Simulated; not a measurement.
# V_O (0) in a 24-atom cell of ScOF (P2_1/c), part 2 of 2

How does the lattice of ScOF (P2_1/c) respond to V_O at charge 0, and which states lie at the filling edge? The model is a cell of 24 host atoms with 1 O taken out.

Plane-wave PAW DFT, LDA; relaxation and single points of a defect supercell.

So far: Starting point; Geometry, LDA.

## (3) Levels and charges at this geometry

Level of this step: plane-wave PAW DFT, LDA; single point of a neutral defect supercell on the structure relaxed with LDA; PAW set soft_1.

This run also reports how far each state near the gap is spread.

File q0.point/input.yaml:

```yaml
crystal:
  checkpoint: "../q0.relax.run"
  host: checkpoint
basis:
  ecutwfc: 420
  xc_grid: 2
hamiltonian:
  xc: lda
  pseudopotentials: { kind: paw, paw: { folder: soft_1 }, xc_functional: pbe }
kpoints:
  mp_grid: { grid: [1, 1, 1], shift: [0.25, 0.25, 0.25] }
scf:
  occupations: { method: fixed }
  max_iter: 60
output:
  forces: true
  eigenvalues: true
  charged_corrections:
    epsilon: [[3.35, 0.0, -0.09], [0.0, 4.07, 0.0], [-0.09, 0.0, 3.97]]
    static_epsilon: [[8.55, 0.0, -0.76], [0.0, 13.84, 0.0], [-0.76, 0.0, 12.78]]
    defect_position: [0.393491, 0.594603, 0.860237]
  eigenstates: { localisation: true }
  populations: true
  band_densities: [{ bands: [v1, v1] }, { bands: [c1, c1] }]
  write_density: true
  write_potential: true
  volumetric_format: npy
  elf: true
checkpoint:
  write: "../q0.point.run"
  compress: false
  write_wavefunctions: false
  write_every: 100000
```

Run with:

```
> dft run input.yaml --threads 4 --pin off --max-ram 15073MiB --backend cpu --events-out ev --progress --plain --runs-dir out
```

Numbers of over 12 decimals in the logs are rounded to 6 here.

Log:

```text
[...]
crystal.checkpoint: the structure is that of <dir>, a `relax` run, at its step 6: its result, under lda at a charge of 0 e; 23 atoms read, 0 with a starting moment; no density is read with it (checkpoint.read); crystal.structure_sha256 for this input is
[...]
Crystal: 23 atoms, lattice volume = 261.891 Å³
Basis set: ecut = 420 eV, 5067 PW (Γ), exchange–correlation on 100×90×100 points (8 copies of the dense FFT grid, shifted against one another)
Bands: 116, of which v1, the nominal top of the filled ones, is band 93 counted from 1 (92 counted from 0)
Symmetry: 1 space group operations
[...]
k-points: 1
[...]
SCF iter   1: F=—  HF=-27043.775317 eV  |F-HF|=—  |Δ(HF+E_count)|=         —  Δρ=3.64e-1  dr2=4.71e2  ethr=3.10e-3  ⟨swp⟩=5.0  Hψ=395  notcnv=0  defer=20
[...]
SCF iter  14: F=-26995.752826 eV  HF=-26995.752826 eV  |F-HF|=1.73e-8  |Δ(HF+E_count)|=   2.78e-8  Δρ=3.36e-6  dr2=2.90e-8  ethr=5.38e-11  ⟨swp⟩=21.0  Hψ=906  notcnv=0
SCF 1 converged in 14 iterations: F = -26995.752826 eV  dr2 = 2.90e-8
[...]
SCF converged after 14 iterations
Free energy (F): -26995.752826 eV
[...]
Internal energy: -26995.752826 eV  (E = F + TS)
E sigma→0 (E₀):  -26995.752826 eV
Fermi energy:    10.449088 eV
[...]
--- Forces (eV/Å), atoms counted from 1 ---
  atom   1  Sc     0.00064283     0.00149916    -0.00165804
  atom   2  Sc    -0.00175889    -0.00155272     0.00257288
  atom   3  Sc     0.00175691     0.00232691     0.00044718
  [... 1 atom left out ...]
  atom   5  Sc    -0.00071889     0.00042764     0.00154486
  [... 1 atom left out ...]
  atom   7  Sc     0.00096830    -0.00166657     0.00025383
  [... 1 atom left out ...]
  atom   9  O     -0.00129617    -0.00110025     0.00157535
  atom  10  O     -0.00123498    -0.00067587     0.00125722
  atom  11  O      0.00107106    -0.00085496    -0.00047159
  atom  12  O      0.00074067     0.00043754     0.00112558
  [... 4 atoms left out ...]
  atom  17  F     -0.00114449     0.00058903     0.00048563
  [... 4 atoms left out ...]
  atom  22  F      0.00014091     0.00000831    -0.00240865
  [... 1 atom left out ...]
  max |Σ_I F_I| component: 4.13e-5 eV/Å
--- Band table (eV) ---
[...]
--- Löwdin populations: 23 sites ---
  site symbol       q [e]
     0     Sc      9.8361
     1     Sc     10.0102
     2     Sc      9.9342
  [... 1 atom left out ...]
     4     Sc      9.9488
  [... 1 atom left out ...]
     6     Sc      9.9850
  [... 1 atom left out ...]
     8      O      6.6395
     9      O      6.6335
    10      O      6.6339
    11      O      6.6366
  [... 4 atoms left out ...]
    16      F      7.4627
  [... 4 atoms left out ...]
    21      F      7.4558
  [... 1 atom left out ...]
  spilling = 0.003509 (of n_electrons = 186.000000)
--- Band densities, each state counted as filled ---
  window                                       electrons  max residual (eV)  cut levels
  bands: [v1, v1]                               2.000000            6.5e-10           0
  bands: [c1, c1]                               2.000000             2.9e-4           0
```

Elapsed: 3.2 s, on 4 threads of Intel Xeon Platinum 8175M at 2.50GHz (Skylake/Cascade Lake), shared host; peak memory 0.52 GiB.

Reading the cycles: dr2 is the Hartree energy of the density residual (eV), the measure of convergence; HF is the Harris–Foulkes estimate of the energy, which meets the free energy F at convergence.

From eigenstates.tsv, first k-point; energies on the run's zero. The participation number counts the atoms that a state is spread over, of 23; bands count from 0.

| spin | band | energy (eV) | occupation | participation | largest share on | share |
| --- | --- | --- | --- | --- | --- | --- |
| both | 87 | 6.274 | 2.00 | 8.0 | O15 | 0.22 |
| both | 88 | 6.425 | 2.00 | 9.3 | O13 | 0.14 |
| both | 89 | 6.566 | 2.00 | 6.7 | O13 | 0.29 |
| both | 90 | 6.747 | 2.00 | 8.6 | O15 | 0.21 |
| both | 91 | 6.892 | 2.00 | 7.8 | O14 | 0.20 |
| both | 92 | 10.449 | 2.00 | 7.2 | Sc7 | 0.20 |
| both | 93 | 11.756 | 0.00 | 11.6 | Sc4 | 0.16 |
| both | 94 | 11.897 | 0.00 | 11.2 | Sc7 | 0.16 |
| both | 95 | 12.060 | 0.00 | 10.9 | Sc1 | 0.19 |
| both | 96 | 12.225 | 0.00 | 8.5 | Sc6 | 0.22 |
| both | 97 | 12.312 | 0.00 | 11.2 | Sc3 | 0.15 |

Under LDA at one point at (¼, ¼, ¼), the highest filled state is spread over 7 of 23 atoms, and the lowest empty one, 1.31 eV above it, is spread over 12 of 23 atoms.

Valence electrons by atom (Löwdin), nearest atoms first, with the excess over far atoms of the same element, which can also hold differences between inequivalent host sites (the log counts sites from 0):

| atom | distance from the centre (Å) | electrons | excess |
| --- | --- | --- | --- |
| Sc5 | 2.06 | 9.949 | 0.115 |
| Sc3 | 2.07 | 9.934 | 0.100 |
| Sc7 | 2.07 | 9.985 | 0.151 |
| Sc2 | 2.13 | 10.010 | 0.176 |
| F22 | 2.48 | 7.456 | -0.009 |
| O10 | 2.49 | 6.634 | 0.001 |
| O12 | 2.53 | 6.637 | 0.004 |
| O11 | 2.54 | 6.634 | 0.001 |

Smooth density of the highest filled band in the bc plane at fractional x = 0.393, through the centre, with atoms of Sc and O and F within 0.45 Å of it.

Ten steps, logarithmic in the rise over the least value, from '0' (0.00 Å⁻³) to '9' (0.14 Å⁻³), each cell a mean:
```
000121699999984442
100001589999997332
100001478999997411
000001357899998620
000000246789998631
000000024678997531
001100001356887421
001100000012476420
000100001101588741
100100000000357730
133210000000004762
046310000000002442
024300000100000111
001110001100011231
012101001110012333
013223023321012321
001466145543112221
001587677776412221
001476799988753421
```
Columns run along b (6.6 Å), rows up along c (7.2 Å). Atoms in or near the plane, at fractional coordinates: Sc at (0.77, 0.53), O at (0.15, 0.40), F at (0.87, 0.20).

Smooth density of the lowest empty band in the bc plane at fractional x = 0.393, through the centre, with atoms of Sc and O and F within 0.45 Å of it.

Ten steps, logarithmic in the rise over the least value, from '_' (0.00 Å⁻³) to '@' (0.11 Å⁻³), each cell a mean:
```
..______::++**++==----==++++----==--
..______..::====--..__..::--::::==--
__________..::----::::....::::::::..
____________..::------------::::..__
______....____..::----====----::..__
....::::::::..__..::----==----::..__
..::::--====::____....::--====--....
..::--======--..____..::++%%%%**--..
....::------::..__......++##%%##::..
__..::--------::....____..--%%@@##..
__::======++**++--..______::##@@%%==
..::======++**++==::________--++**==
..__::::..::====--::__________::----
........____......__________::====..
..--++++::::--::....::::::..::++++::
__--**%%##==**++==========--..::--..
__::**@@@@##%%##**********++::______
____--**%%%%@@%%##****######==....__
________--##%%##**++++**####++::==::
```
Columns run along b (6.6 Å), rows up along c (7.2 Å). Atoms in or near the plane, at fractional coordinates: Sc at (0.77, 0.53), O at (0.15, 0.40), F at (0.87, 0.20).

ELF in the bc plane at fractional x = 0.393, through the centre, with atoms of Sc and O and F within 0.45 Å of it. It is the smooth field of the valence electrons, not physical close to the nuclei.

Ten even steps from '_' (0.02) to '@' (0.97), each cell a mean:
```
____..____..::::--**%%**::::--::..__
__..====::______==%%@@@@++........__
__..==**++::____==@@@@@@%%==________
____--++**--____::##@@@@%%++..______
____..--==::______::++++==--..______
________..____________..::::..______
____________..----::__..++**++::____
....________::**##**::..++******::__
--++==..____..**####**..==**==**++..
**%%##++::..__==##%%##--..******++..
########++..__..++####==__..==++--..
++##++**##==____..--==::____....____
::**####%%**..____________::++++--..
..::++****==..____________==##%%##++
==__..::::..____....______--##%%####
**....--++==..__..::..____..++##%%%%
++....++****==____....______..==**##
::____==******::__....____....__..--
______..==++**--..--==::__::--..____
```
Columns run along b (6.6 Å), rows up along c (7.2 Å). Atoms in or near the plane, at fractional coordinates: Sc at (0.77, 0.53), O at (0.15, 0.40), F at (0.87, 0.20).

## (4) A series in k-mesh

File q0.s0/input.yaml:

```yaml
crystal:
  checkpoint: "../q0.relax.run"
  host: checkpoint
basis:
  ecutwfc: 420
  xc_grid: 2
hamiltonian:
  xc: lda
  pseudopotentials: { kind: paw, paw: { folder: soft_1 }, xc_functional: pbe }
kpoints:
  mp_grid: { grid: [1, 1, 1] }
scf:
  occupations: { method: fermi_dirac, width: 0.01 }
  max_iter: 60
output:
  forces: true
  eigenvalues: true
  charged_corrections:
    epsilon: [[3.35, 0.0, -0.09], [0.0, 4.07, 0.0], [-0.09, 0.0, 3.97]]
    static_epsilon: [[8.55, 0.0, -0.76], [0.0, 13.84, 0.0], [-0.76, 0.0, 12.78]]
    defect_position: [0.393491, 0.594603, 0.860237]
checkpoint:
  write: "../q0.s0.run"
  compress: false
  write_wavefunctions: false
  write_every: 100000
```

Single points on the same structure, on Intel Xeon Platinum 8175M at 2.50GHz (Skylake/Cascade Lake), shared host:

```
          setting  threads  energy less the last (eV)  largest force (eV/Å)  SCF cycles   time  peak memory (GiB)
      1x1x1 Gamma        4                     0.2640                 0.241          13  1.7 s               0.47
1x1x1 zone corner        4                    -0.0616                 0.264          13  1.9 s               0.52
      2x2x2 Gamma        4                     0.0011                 0.155          13  5.7 s                1.0
    2x2x2 shifted        4                    -0.0002                 0.157          13  6.4 s               0.87
      3x3x3 Gamma        4                     0.0000                 0.154          13   19 s                1.1
```

## (5) What came out

```
charge                                                                 : 0
total moment                                                           : none, the run has no spin polarisation
energy gained in the first finished relaxation of this state as set up : 0.44 eV, from the randomly displaced start
largest displacement from the ideal sites                              : 0.15 Å
atoms nearest to the centre                                            : Sc 2.06, Sc 2.07, Sc 2.07, Sc 2.13, F 2.48, O 2.49, O 2.53, O 2.54 Å
highest filled state at the first k-point                              : spread over 7 of 23 atoms
lowest empty state at the first k-point                                : 1.31 eV above it, spread over 12 of 23 atoms
```

In words: At charge 0 the cell relaxes by 0.44 eV from its start (a figure that depends in part on that start) in its first finished relaxation; after the last one (LDA) atoms stand up to 0.15 Å from the ideal sites; at the first k-point the highest filled state is spread over 7 of 23 atoms and the lowest empty one lies 1.31 eV above it. place-levels (LDA) holds charge 0 at 0 μB, and puts (+1/0) at 3.30 eV and (0/−1) at 4.60 eV above the valence top, with a gap of 4.54 eV. The energy fell by 0.439 eV from the randomly displaced start; against the sites as typed, F20 ends farthest off, by 0.15 Å, once the mean shift is taken out. Keep in mind: one k-point off the zone centre stands for the whole zone; the images are only 6.6 Å apart; LDA makes the gap too small and tends to spread out bound carriers.

[Logs are printed without paths, hosts, clocks, repeated set-up lines and the standing remarks that a program may print on its own settings, such as how far it seeks lower states.]

[Hosts, paths, dates, database ids (printed as entryN), source tags and the programs' standing remarks are cut or masked in the printed files.]

[A defect's name tells the site on which it was built; relaxed atoms can leave that site.]

[For some hosts the program warned that the k-mesh of the response run may be too coarse for force constants and the static dielectric constant; such warnings are not shown here.]
